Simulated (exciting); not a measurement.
# Core excitons at the Br K edge of Li3BrO

How far do the exchange and direct terms reshape the Br K edge of Li3BrO?

Main program and level: exciting sodium; X-ray absorption, core-level Bethe-Salpeter equation, exchange and statically screened direct term, Tamm-Dancoff, all-electron LAPW+lo LDA.

Most raw output is cut from this account.

## (1) Starting point

It takes space group Pm-3m (No. 221, cubic). The conventional cell has a = 4.056 Å, b = 4.056 Å, c = 4.056 Å, α = 90.00°, β = 90.00°, γ = 90.00°. Nearest to Br lie 12 Li at 2.87 Å. Nearest to O lie 6 Li at 2.03 Å. Li has 2 O at 2.03 Å and 4 Br at 2.87 Å and 8 Li at 2.87 Å nearest. Farther neighbours and most contacts between anions are not listed.

Coordinates:

```
Br O Li
1.0
     4.05600    0.00000    0.00000
     0.00000    4.05600    0.00000
     0.00000    0.00000    4.05600
Br O Li
1 1 3
Direct
  0.50000 0.50000 0.50000
  0.00000 0.00000 0.00000
  0.00000 0.00000 0.50000
  0.00000 0.50000 0.00000
  0.50000 0.00000 0.00000
```

Differences between curves are given as r.m.s. difference over r.m.s. height.

## (2) The self-consistent potential

The species files are the program's own, with muffin-tin radii set in the input.

input.xml reads:

```
<input>
  <title>Li3BrO</title>
  <structure speciespath="." autormt="false" epslat="1.0e-5">
    <crystal>
      <basevect>7.6647291601 0.0000000000 0.0000000000</basevect>
      <basevect>0.0000000000 7.6647291601 0.0000000000</basevect>
      <basevect>0.0000000000 0.0000000000 7.6647291601</basevect>
    </crystal>
    <species speciesfile="Br.xml" rmt="2.300">
      <atom coord="0.5000000000 0.5000000000 0.5000000000"/>
    </species>
    <species speciesfile="O.xml" rmt="1.813">
      <atom coord="0.0000000000 0.0000000000 0.0000000000"/>
    </species>
    <species speciesfile="Li.xml" rmt="1.904">
      <atom coord="0.0000000000 0.0000000000 0.5000000000"/>
      <atom coord="0.0000000000 0.5000000000 0.0000000000"/>
      <atom coord="0.5000000000 0.0000000000 0.0000000000"/>
    </species>
  </structure>
  <groundstate do="fromscratch" xctype="LDA_PW" ngridk="4 4 4" rgkmax="7" gmaxvr="14" nempty="8" swidth="0.001" maxscl="100" epsengy="1e-5"/>
</input>
```

The run is started by

```console
OMP_NUM_THREADS=1 mpirun -n 4 exciting
```

Elapsed: 40 s, on 4 MPI ranks of Intel Xeon at 2.70GHz, shared host.

The warnings file holds hints only, no warning.

The mesh shows a gap of 3.96 eV. Core levels (Dirac, from the valence top):

```tsv
atom	level	energy (eV)
Br	2s1/2	-1723.0
Br	2p1/2	-1552.5
Br	2p3/2	-1505.0
Br	3s1/2	-230.4
Br	3p1/2	-171.1
Br	3p3/2	-164.3
O	1s1/2	-499.1
```

## (3) A richer basis for the empty states

Each species file gets more local orbitals, built from u and its energy derivative at 0.15 Ha and u at 0.9 Ha.

input.xml is that of step 2.

SPECIES.xml, added lines reads:

```
<lo l="L">  <!-- L = 0, 1, 2 -->
  <wf matchingOrder="0" trialEnergy="0.1500" searchE="false"/>
  <wf matchingOrder="1" trialEnergy="0.1500" searchE="false"/>
  <wf matchingOrder="0" trialEnergy="0.9000" searchE="false"/>
</lo>
```

The run is started by

```console
OMP_NUM_THREADS=1 mpirun -n 4 exciting
```

The job ended after 36 s (4 MPI ranks).

Against the first ground state the total energy moves by -4 meV an atom and the gap by -0.01 eV.

## (4) Screening, kernels and BSE for Br atom 1

The absorber has 12 Li at 2.87 Å (cuboctahedral, site symmetry m-3m).

Edit input.xml of step 3 so:

```diff
@@ -20,3 +20,20 @@
   </structure>
-  <groundstate do="fromscratch" xctype="LDA_PW" ngridk="4 4 4" rgkmax="7" gmaxvr="14" nempty="8" swidth="0.001" maxscl="100" epsengy="1e-5"/>
+  <groundstate do="skip" xctype="LDA_PW" ngridk="4 4 4" rgkmax="7" gmaxvr="14" nempty="8" swidth="0.001" maxscl="100" epsengy="1e-5"/>
+  <xs xstype="BSE" ngridk="4 4 4" ngridq="4 4 4" vkloff="0.097 0.273 0.493" rgkmax="7" nempty="29" gqmax="3" lmaxapwwf="5" lmaxemat="2" broad="0.04630" tevout="true">
+    <energywindow intv="487.908 489.525" points="439"/>
+    <screening screentype="full" nempty="50"/>
+    <BSE xas="true" xasspecies="1" xasatom="1" xasedge="K" bsetype="singlet" nstlxas="1 25"/>
+    <qpointset>
+      <qpoint>0 0 0</qpoint>
+    </qpointset>
+    <plan>
+      <doonly task="xsgeneigvec"/>
+      <doonly task="writepmatxs"/>
+      <doonly task="scrgeneigvec"/>
+      <doonly task="scrwritepmat"/>
+      <doonly task="screen"/>
+      <doonly task="scrcoulint"/>
+      <doonly task="exccoulint"/>
+    </plan>
+  </xs>
 </input>
```

input.xml for the last start (plan only) reads:

```
  <plan>
    <doonly task="bse"/>
  </plan>
```

The run is started by

```console
OMP_NUM_THREADS=1 mpirun -n 4 exciting
OMP_NUM_THREADS=4 exciting
```

Wall time 20 min (4 MPI ranks).

Wall time by task: xsgeneigvec 8.3 s, writepmatxs 10 s, scrgeneigvec 7 s, scrwritepmat 6.2 s, screen 2.3 min, scrcoulint 5.3 min, exccoulint 11 min, bse 44 s.

The Br K spectrum of Br atom 1 (energy from the Kohn–Sham onset, core level to the lowest empty state found on the meshes used, 13288.66 eV; the ground-state mesh sets it, and the shifted mesh has its lowest transition 0.38 eV above it; Im ε scaled to the maximum of the singlet run; cut below the end of the band set):

```tsv
E (eV)	Im ε
-8.5	0.03
-8.0	0.03
-7.5	0.03
-7.0	0.03
-6.5	0.04
-6.0	0.04
-5.5	0.05
-5.0	0.06
-4.5	0.07
-4.0	0.08
-3.5	0.10
-3.0	0.12
-2.5	0.15
-2.0	0.19
-1.5	0.26
-1.0	0.36
-0.5	0.50
0.0	0.68
0.5	0.85
1.0	0.96
1.5	1.00
2.0	0.96
2.5	0.87
3.0	0.76
3.5	0.65
4.0	0.54
4.5	0.45
5.0	0.37
5.5	0.32
6.0	0.27
6.5	0.23
7.0	0.21
7.5	0.19
8.0	0.18
8.5	0.18
9.0	0.18
9.5	0.19
10.0	0.20
10.5	0.21
11.0	0.22
11.5	0.22
12.0	0.22
12.5	0.21
13.0	0.20
13.5	0.19
14.0	0.19
14.5	0.18
15.0	0.17
15.5	0.17
16.0	0.18
16.5	0.19
17.0	0.19
17.5	0.19
18.0	0.19
```

Maxima (height): 1.5 eV (1.00) and 11.3 eV (0.22).

The Hamiltonian has 3200 rows. The lowest groups of eigenvalues and the brightest ones, on the scale above (the program counts from the shifted mesh's onset, 0.38 eV higher). Core spinors bring spin-forbidden partners, so dark means forbidden by spin or by symmetry, and the shifted mesh splits states that symmetry would keep together:

```tsv
energy (eV)	states within 10 meV	relative strength
-1.434	2	7.7e-4
-0.494	2	0.016
-0.350	2	0.021
-0.221	2	0.016
-0.197	2	0.17
-0.094	2	0.0022
0.137	2	0.43
0.465	4	0.53
0.913	4	0.85
1.396	4	1.00
1.533	6	0.31
1.571	6	0.27
```

## (5) Independent particles

Edit input.xml of step 4 so:

```diff
@@ -24,3 +24,3 @@
     <screening screentype="full" nempty="50"/>
-    <BSE xas="true" xasspecies="1" xasatom="1" xasedge="K" bsetype="singlet" nstlxas="1 25"/>
+    <BSE xas="true" xasspecies="1" xasatom="1" xasedge="K" bsetype="IP" nstlxas="1 25"/>
     <qpointset>
@@ -29,9 +29,3 @@
     <plan>
-      <doonly task="xsgeneigvec"/>
-      <doonly task="writepmatxs"/>
-      <doonly task="scrgeneigvec"/>
-      <doonly task="scrwritepmat"/>
-      <doonly task="screen"/>
-      <doonly task="scrcoulint"/>
-      <doonly task="exccoulint"/>
+      <doonly task="bse"/>
     </plan>
```

The run is started by

```console
OMP_NUM_THREADS=4 exciting
```

Wall time 3 s (4 threads).

Maxima (height): 5.0 eV (0.84) and 12.6 eV (0.28). The spectrum differs from the singlet run by 71 % r.m.s. Moving the earlier curve by +3.3 eV leaves 18 %. The highest maximum lies at 5.0 eV (0.84), against 1.5 eV (1.00).

## (6) Exchange alone

Edit input.xml of step 5 so:

```diff
@@ -24,3 +24,3 @@
     <screening screentype="full" nempty="50"/>
-    <BSE xas="true" xasspecies="1" xasatom="1" xasedge="K" bsetype="IP" nstlxas="1 25"/>
+    <BSE xas="true" xasspecies="1" xasatom="1" xasedge="K" bsetype="RPA" nstlxas="1 25"/>
     <qpointset>
```

The run is started by

```console
OMP_NUM_THREADS=4 exciting
```

Wall time 45 s (4 threads).

Maxima (height): 5.0 eV (0.84) and 12.6 eV (0.28). The spectrum is that of the independent-particle run within 1 %.

## (7) Broadening

Changed against the first singlet run: half width (eV) from 1.26 to 3.78.

Edit input.xml of step 6 so:

```diff
@@ -21,6 +21,6 @@
   <groundstate do="skip" xctype="LDA_PW" ngridk="4 4 4" rgkmax="7" gmaxvr="14" nempty="8" swidth="0.001" maxscl="100" epsengy="1e-5"/>
-  <xs xstype="BSE" ngridk="4 4 4" ngridq="4 4 4" vkloff="0.097 0.273 0.493" rgkmax="7" nempty="29" gqmax="3" lmaxapwwf="5" lmaxemat="2" broad="0.04630" tevout="true">
+  <xs xstype="BSE" ngridk="4 4 4" ngridq="4 4 4" vkloff="0.097 0.273 0.493" rgkmax="7" nempty="29" gqmax="3" lmaxapwwf="5" lmaxemat="2" broad="0.13891" tevout="true">
     <energywindow intv="487.908 489.525" points="439"/>
     <screening screentype="full" nempty="50"/>
-    <BSE xas="true" xasspecies="1" xasatom="1" xasedge="K" bsetype="RPA" nstlxas="1 25"/>
+    <BSE xas="true" xasspecies="1" xasatom="1" xasedge="K" bsetype="singlet" nstlxas="1 25"/>
     <qpointset>
```

The run is started by

```console
OMP_NUM_THREADS=4 exciting
```

Run time: 44 s. Hardware: 4 threads.

The spectrum differs from the singlet run by 41 % r.m.s. The highest maximum lies at 1.8 eV (0.49), against 1.5 eV (1.00). Only the width of each line changes; the area stays. A table step wider than the lines misses their tops.

```tsv
E (eV)	first run	this run
-12.0	0.01	0.04
-11.0	0.02	0.05
-10.0	0.02	0.05
-9.0	0.02	0.06
-8.0	0.03	0.08
-7.0	0.03	0.09
-6.0	0.04	0.11
-5.0	0.06	0.13
-4.0	0.08	0.17
-3.0	0.12	0.22
-2.0	0.19	0.28
-1.0	0.36	0.35
0.0	0.68	0.42
1.0	0.96	0.47
2.0	0.96	0.49
3.0	0.76	0.47
4.0	0.54	0.42
5.0	0.37	0.37
6.0	0.27	0.31
7.0	0.21	0.27
8.0	0.18	0.25
9.0	0.18	0.23
10.0	0.20	0.22
11.0	0.22	0.21
12.0	0.22	0.20
13.0	0.20	0.19
14.0	0.19	0.19
15.0	0.17	0.18
16.0	0.18	0.17
17.0	0.19	0.17
18.0	0.19	0.16
```

## (8) Local-field cutoff

Changed against the first singlet run: cutoff of the kernels (bohr⁻¹) from 3 to 2.

Edit input.xml of step 7 so:

```diff
@@ -21,3 +21,3 @@
   <groundstate do="skip" xctype="LDA_PW" ngridk="4 4 4" rgkmax="7" gmaxvr="14" nempty="8" swidth="0.001" maxscl="100" epsengy="1e-5"/>
-  <xs xstype="BSE" ngridk="4 4 4" ngridq="4 4 4" vkloff="0.097 0.273 0.493" rgkmax="7" nempty="29" gqmax="3" lmaxapwwf="5" lmaxemat="2" broad="0.13891" tevout="true">
+  <xs xstype="BSE" ngridk="4 4 4" ngridq="4 4 4" vkloff="0.097 0.273 0.493" rgkmax="7" nempty="29" gqmax="2" lmaxapwwf="5" lmaxemat="2" broad="0.04630" tevout="true">
     <energywindow intv="487.908 489.525" points="439"/>
@@ -29,3 +29,6 @@
     <plan>
-      <doonly task="bse"/>
+      <doonly task="xsgeneigvec"/>
+      <doonly task="screen"/>
+      <doonly task="scrcoulint"/>
+      <doonly task="exccoulint"/>
     </plan>
```

input.xml for the last start (plan only) reads:

```
  <plan>
    <doonly task="bse"/>
  </plan>
```

The run is started by

```console
OMP_NUM_THREADS=1 mpirun -n 4 exciting
OMP_NUM_THREADS=4 exciting
```

It took 7.3 min on 4 MPI ranks.

Wall time by task: xsgeneigvec 11 s, screen 63 s, scrcoulint 2.5 min, exccoulint 2.8 min, bse 42 s.

These settings are cheaper. The spectrum differs from the singlet run by 2 % r.m.s. The kernels miss the short-range part of the Coulomb interaction, its components above their cutoff.

```tsv
E (eV)	first run	this run
-8.0	0.03	0.03
-7.0	0.03	0.03
-6.0	0.04	0.04
-5.0	0.06	0.06
-4.0	0.08	0.08
-3.0	0.12	0.12
-2.0	0.19	0.19
-1.0	0.36	0.35
0.0	0.68	0.66
1.0	0.96	0.93
2.0	0.96	0.93
3.0	0.76	0.75
4.0	0.54	0.54
5.0	0.37	0.37
6.0	0.27	0.27
7.0	0.21	0.21
8.0	0.18	0.18
9.0	0.18	0.18
10.0	0.20	0.19
11.0	0.22	0.22
12.0	0.22	0.22
13.0	0.20	0.20
14.0	0.19	0.19
15.0	0.17	0.18
16.0	0.18	0.19
17.0	0.19	0.20
18.0	0.19	0.20
```

## (9) From independent particles to the full kernel

```tsv
level	curve passes 0.15 (eV)	highest maximum (eV)	its height
IP	0.4	5.0	0.84
RPA	0.4	5.0	0.84
singlet	-2.4	1.5	1.00
```

```tsv
E (eV)	IP	RPA	singlet
-8.0	0.02	0.02	0.03
-7.0	0.02	0.02	0.03
-6.0	0.02	0.02	0.04
-5.0	0.03	0.03	0.06
-4.0	0.03	0.03	0.08
-3.0	0.04	0.04	0.12
-2.0	0.06	0.06	0.19
-1.0	0.08	0.08	0.36
0.0	0.13	0.13	0.68
1.0	0.21	0.21	0.96
2.0	0.34	0.34	0.96
3.0	0.51	0.51	0.76
4.0	0.70	0.70	0.54
5.0	0.84	0.84	0.37
6.0	0.69	0.69	0.27
7.0	0.51	0.51	0.21
8.0	0.37	0.37	0.18
9.0	0.28	0.28	0.18
10.0	0.25	0.25	0.20
11.0	0.25	0.25	0.22
12.0	0.28	0.28	0.22
13.0	0.28	0.28	0.20
14.0	0.25	0.25	0.19
15.0	0.23	0.23	0.17
16.0	0.21	0.21	0.18
17.0	0.23	0.23	0.19
18.0	0.25	0.25	0.19
```

## (10) Outcome

| Quantity | Value |
| --- | --- |
| absorber and edge | Br K, atom 1 |
| surroundings | 12 Li at 2.87 Å (cuboctahedral, site symmetry m-3m) |
| first bright state | -0.20 eV from the Kohn–Sham onset, on this mesh |
| highest maximum | 1.5 eV |
| cost of the BSE run | 20 min on 4 MPI ranks of Intel Xeon at 2.70GHz, shared host; the last task ran on as many threads |

Is a core exciton bound? Undecided on this mesh: the first bright state (over 5 % of the brightest) lies at -0.20 eV from the Kohn–Sham onset and at -0.58 eV from the lowest bare transition of its own mesh; weaker or dark states reach down to -1.43 eV. Changing the half width (eV) from 1.26 to 3.78 alters the spectrum by 41 % r.m.s. Exchange alone changes the independent-particle spectrum by 0.0 % r.m.s. A mesh of 64 points doesn't converge binding energies, and fine structure above the first lines is partly noise of the mesh. The kernel cutoff is low for a compact core orbital, so the effect of exchange is a lower bound. The zero comes from the unshifted 4×4×4 ground-state mesh; it is exact only where the band minimum lies on that mesh. The Kohn–Sham onset, 13289 eV, is no photon energy: the scale needs a rigid shift. Bands and screening come from semilocal DFT, whose small gap overscreens. Vibrations and energy-dependent lifetimes are left out. The structure is a published determination, not relaxed.

[Logs are printed without paths, hosts, clocks, repeated set-up lines and the standing remarks that a program may print on its own settings, such as how far it seeks lower states.]

[Hosts, paths, dates, database ids (printed as entryN), source tags and the programs' standing remarks are cut or masked in the printed files.]
